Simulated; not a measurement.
# Bands by layer and vacuum level of the (111) face of rock-salt YN (slab Y5N6), part 2 of 3

How far below the vacuum do the levels of the (111) face of rock-salt YN (slab Y5N6) lie, and where along the normal do they sit?

DFT, PBE, plane-wave PAW, default files, scalar-relativistic.

So far, gap on the k-mesh (eV): step 2 (the crystal that the slab is cut from) 0.179.

### Step 4. Bands by layer (continued)

Sums over each group's atoms; a table of it gives point samples, which can step over narrow peaks. DOS of the group against E, zero at the Fermi level; 7 of 15 lines; values in states/eV:

```
E (eV)  other layers: N 2p  other layers: N 2s  other layers: Y 4d  layer 1: N 2p  layer 3: N 2p  layer 2: Y 4d  middle: Y 4d
   -22                   0                   0                   0              0              0              0             0
   -21               0.303               0.352               0.213         0.0415         0.0582         0.0479         0.101
   -20               0.160              0.0125              0.0422          0.126         0.0261         0.0203       0.00173
   -19                   0                   0                   0              0              0              0             0
   -18                   0                   0                   0              0              0              0             0
   -17                   0                   0                   0              0              0              0             0
   -16                   0                   0                   0              0              0              0             0
   -15                   0                   0                   0              0              0              0             0
   -14                   0                   0                   0              0              0              0             0
   -13              4.5e-4               0.103             0.00306         3.2e-4         7.3e-5        0.00221        2.6e-4
   -12             0.00639                4.31               0.834        0.00137        0.00178          0.185         0.389
   -11             0.00220               0.709              0.0928        0.00128         7.5e-4         0.0770       0.00277
   -10                   0              3.0e-5              3.7e-6              0              0         2.7e-6             0
    -9                   0                   0                   0              0              0              0             0
    -8                   0                   0                   0              0              0              0             0
    -7                   0                   0                   0              0              0              0             0
    -6                   0                   0                   0              0              0              0             0
    -5                   0                   0                   0              0              0              0             0
    -4              0.0512              6.1e-4              0.0255        0.00303         0.0103        0.00356        0.0146
    -3                2.47              0.0424               0.964          0.351          0.661          0.261         0.336
    -2                6.67              0.0656                2.14           1.43           1.68          0.665         0.767
    -1                5.88              0.0461                1.49           2.14           1.51          0.649         0.384
     0                3.31              0.0326               0.446           2.08          0.739          0.230        0.0566
     1             0.00542              1.7e-4              0.0171        0.00117        0.00279         5.3e-4        0.0171
     2               0.118             0.00220               0.340         0.0146         0.0365         0.0139         0.330
     3               0.362              0.0133                1.25         0.0652         0.0703          0.107         0.444
     4               0.572              0.0375                2.15          0.110         0.0938          0.525         0.803
```

Simulated valence spectra by photon energy, shown to 13 eV, since a deeper line would dwarf them at some energies; the 100 % can be that line's tail at the edge; this run's widths, added to any smearing of the DOS itself: Gaussian 0.35 eV, Lorentzian 0.05 eV plus 0.08 an eV of depth. Intensity against binding energy, zero at the Fermi level; values in % of the maximum within 13 eV:

```
binding energy (eV)  21.2 eV  100 eV  1486.7 eV  2150 eV  5950 eV
               -1.0    0.955    1.17       2.00     2.16     2.43
               -0.5     1.87    2.27       2.47     2.57     2.74
                0.0     20.6    27.6       8.58     7.59     5.92
                0.5     40.2    46.1       17.2     14.5     9.44
                1.0     81.0    90.3       41.6     34.5     20.2
                1.5     99.8    97.5       59.0     49.1     28.5
                2.0     80.2    78.4       51.3     43.6     29.2
                2.5     45.7    45.8       32.9     29.6     26.3
                3.0     30.2    28.0       25.8     23.7     22.5
                3.5     13.4    11.6       13.9     13.1     12.7
                4.0     3.98    3.75       6.09     6.13     6.48
                4.5     1.47    1.79       4.09     4.39     5.00
                5.0    0.856    1.33       3.86     4.24     4.96
                5.5    0.582    1.16       3.95     4.40     5.19
                6.0    0.426    1.13       4.21     4.69     5.56
                6.5    0.328    1.18       4.58     5.11     6.05
                7.0    0.261    1.31       5.08     5.66     6.67
                7.5    0.214    1.54       5.76     6.38     7.47
                8.0    0.178    1.91       6.69     7.35     8.52
                8.5    0.152    2.54       8.05     8.76    10.00
                9.0    0.132    3.66       10.2     11.0     12.3
                9.5    0.120    6.00       14.3     15.1     16.3
               10.0    0.122    12.1       23.9     24.5     25.5
               10.5        -    26.1       45.4     45.6     45.8
               11.0        -    35.3       67.1     67.2     67.1
               11.5        -    43.4       93.1     93.1     92.8
               12.0        -    44.7       95.7     95.8     96.2
               12.5        -    31.2       66.2     67.0     69.2
```

Maxima picked by a test of local sharpness, so broad peaks and shoulders can be missing; peaks within 0.45 eV of a curve's cut are left out. Valence peaks, by row:

```
photon energy (eV)  binding energy (eV)  height (% of the maximum within 13 eV)  main shell  its share (%)
              21.2                  1.5                                     100        N 2p           73.5
               100                20.45                                   17.46        Y 4p          75.85
               100                 11.8                                   46.27        N 2s          98.03
               100                  1.3                                     100        N 2p          96.45
              1487                 20.5                                   692.5        Y 4p          99.19
              1487                 11.8                                     100        N 2s           80.2
              1487                  1.6                                   59.79        Y 4d          76.63
              2150                 20.5                                   830.3        Y 4p          99.35
              2150                 11.8                                     100        N 2s           79.2
              2150                  1.6                                    49.9        Y 4d          74.82
              5950                 20.5                                    1072        Y 4p          99.48
              5950                 11.8                                     100        N 2s          75.23
              5950                  1.8                                   29.96        Y 4d          52.19
```

The planar mean, electrostatic potential oscillates, so the rows of the table below give means over windows of 1 Å about each position, cut where the curve ends. Its maxima inside the range that stand out by 2 % of the span (Å: eV): 8.9: -1.59, 9.7: -4.36, 11.7: -3.54, 12.6: -3.59, 14.5: -3.59, 15.4: -3.54, 17.3: -4.36, 18.2: -1.59. Its minima: 7.8: -12.8, 9.4: -4.93, 10.7: -13.0, 12.1: -5.14, 13.5: -13.2, 14.9: -5.14, 16.4: -13.0, 17.6: -4.93, 19.3: -12.8.

From the Fermi level. Planar mean, electrostatic potential against z; means over each step:

```
z (Å)  planar mean, electrostatic potential (eV)
    0                                       6.38
    1                                       6.38
    2                                       6.38
    3                                       6.38
    4                                       6.37
    5                                       6.29
    6                                       4.17
    7                                      -7.57
    8                                      -10.6
    9                                      -3.22
   10                                      -6.71
   11                                      -10.2
   12                                      -4.38
   13                                      -7.97
   14                                      -8.69
   15                                      -4.34
   16                                      -9.55
   17                                      -7.27
   18                                      -3.27
   19                                      -10.0
   20                                      -8.36
   21                                       3.54
   22                                       6.27
   23                                       6.37
   24                                       6.38
   25                                       6.38
   26                                       6.38
```

Shapes are the site's partial DOS without matrix elements, which overweights lines from ligand s bands. Table of intensity by emission energy less the core level's binding energy, zero at the Fermi level; read off at these points; values in % of the unpolarised maximum:

```
emission energy less the core level's binding energy (eV)     N K  N K, E along x  N K, E along y  N K, E along z  Y L-beta2
                                                    -23.0   0.258           0.263           0.263           0.247       1.76
                                                    -22.0   0.608           0.613           0.613           0.598       2.88
                                                    -21.0    1.44            1.48            1.48            1.36       4.10
                                                    -20.0    1.37            1.54            1.54            1.05       3.79
                                                    -19.0   0.551           0.621           0.621           0.410       2.73
                                                    -18.0   0.251           0.276           0.276           0.200       2.22
                                                    -17.0   0.154           0.166           0.166           0.130       2.25
                                                    -16.0   0.116           0.122           0.122           0.102       2.74
                                                    -15.0   0.101           0.105           0.105          0.0924       3.92
                                                    -14.0  0.0998           0.102           0.102          0.0949       6.68
                                                    -13.0   0.118           0.117           0.117           0.119       13.2
                                                    -12.0   0.158           0.155           0.155           0.162       20.9
                                                    -11.0   0.166           0.157           0.157           0.182       17.6
                                                    -10.0   0.163           0.160           0.160           0.168       10.3
                                                     -9.0   0.192           0.191           0.191           0.191       6.37
                                                     -8.0   0.253           0.253           0.253           0.252       5.23
                                                     -7.0   0.362           0.361           0.361           0.362       5.59
                                                     -6.0   0.578           0.575           0.575           0.583       7.49
                                                     -5.0    1.13            1.12            1.12            1.16       12.6
                                                     -4.0    4.73            4.66            4.66            4.88       27.6
                                                     -3.0    29.6            28.1            28.1            32.8       59.9
                                                     -2.0    79.5            80.2            80.2            78.3       95.6
                                                     -1.6    98.8             101             101            95.0       99.7
                                                     -1.5    99.8             102             102            95.0       98.7
                                                     -1.0    82.8            88.2            88.2            71.9       82.6
                                                      0.0    22.5            22.6            22.6            15.5       36.1
                                                      1.0    1.56            1.59            1.59            1.39       14.6
```

Sums over each group's atoms; left-over states aren't shared out by site. Site centres, by row:

```
       group  element  shell  occupied states  centre of occupied part (eV)  centre up to the window's top (eV)
     layer 1        N     2s            1.612                        -11.86                              -11.75
     layer 1        N     2p            3.796                        -1.975                              -1.341
     layer 2        Y     5s           0.3835                        -8.554                              -7.705
     layer 2        Y     4p            5.637                        -20.33                              -20.33
     layer 2        Y     4d            1.907                        -4.323                              -1.633
     layer 3        N     2s            1.547                         -11.8                              -11.54
     layer 3        N     2p            4.131                        -2.021                              -1.596
      middle        Y     5s           0.3922                        -8.363                              -7.325
      middle        Y     4p             5.73                        -20.76                              -20.76
      middle        Y     4d            1.866                        -4.329                             -0.4628
other layers        Y     5s            1.169                        -8.495                              -7.529
other layers        Y     4p            17.06                        -20.52                              -20.52
other layers        Y     4d             5.67                        -4.345                             -0.9028
other layers        N     2s            6.207                        -11.86                              -11.67
other layers        N     2p             16.3                        -2.073                              -1.569
```

Window up to 4.8 eV. Shell moments, by row:

```
element  shell  occupied states an atom  centre of occupied part (eV)  rms width of occupied part (eV)  centre up to the window's top (eV)  rms width up to the window's top (eV)
      N     2s                    1.561                        -11.85                            2.578                              -11.66                                  3.046
      N     2p                    4.039                        -2.049                            2.964                              -1.534                                  3.083
      Y     5s                    0.389                         -8.48                            6.231                              -7.522                                  6.813
      Y     4p                    5.686                        -20.53                           0.3673                              -20.53                                 0.3673
      Y    5p*                   0.3228                        -6.199                            5.078                              -4.679                                  5.789
      Y     4d                    1.889                        -4.337                            5.041                             -0.9298                                  5.475
```

Recipe: projected DOS times atomic cross section and asymmetry factor (linear light, 30° from the polarisation), occupied states only, Fermi edge at 300 K, a Lorentzian width of 0.05 eV growing by 0.08 eV per eV of binding energy, and a resolution of 0.35 eV. Each atom is damped by exp[−depth/(λ cos θ)], θ = 45° from the normal, λ from the universal curve. Curves are cut 10 eV under the photon energy, above any shell that the free atom's threshold puts out of reach, or at the lower edge of the window: 10.4 eV at 21.2 eV, 23.3 eV at 100 eV, 23.3 eV at 1486.7 eV, 23.3 eV at 2150 eV and 23.3 eV at 5950 eV. A star in tables and legends marks shells that hold the states left over by the projection (0.3 % of the filled ones), a stand-in for orbitals that the files don't project on. Matrix elements of the solid and inelastic losses aren't modelled, nor non-dipole terms, which matter above 3 keV.

How the area divides among the shells (%):

```
shell  21.2 eV  100 eV  1486.7 eV  2150 eV  5950 eV
 N 2s      0.0    34.2        8.9      7.6      5.8
 N 2p     74.6    54.1        0.6      0.3      0.1
 Y 4p      0.0    10.0       84.8     87.8     91.3
 Y 4d     25.3     1.3        4.8      3.4      1.2
```

Cross sections used, in Mb an electron:

```
shell  21.2 eV  100 eV  1486.7 eV  2150 eV  5950 eV
 N 2s        -    0.23     5.8e-4   2.1e-4   1.0e-5
 N 2p      3.1    0.17     2.8e-5   6.9e-6   1.2e-7
 Y 4p        -   0.062     0.0021   9.2e-4   6.8e-5
 Y 4d      4.2   0.028     4.0e-4   1.2e-4   3.3e-6
```

Run time: 32 s on 4 threads of Arm Neoverse V1, shared host (SCF, states at listed k-points and DOS, PBE, spin-polarised, Y5N6, 11 atoms, k-mesh 12×12×1, cutoff 420 eV).

(Part 2 of 3 ends here.)

[Logs are printed without paths, hosts, clocks, repeated set-up lines and the standing remarks that a program may print on its own settings, such as how far it seeks lower states.]

[Hosts, paths, dates, database ids (printed as entryN), source tags and the programs' standing remarks are cut or masked in the printed files.]

[Maps of the electrostatic potential energy from the program leave out the sawtooth potential of an applied field or a dipole correction, so their vacuum need not be flat; work functions include it.]
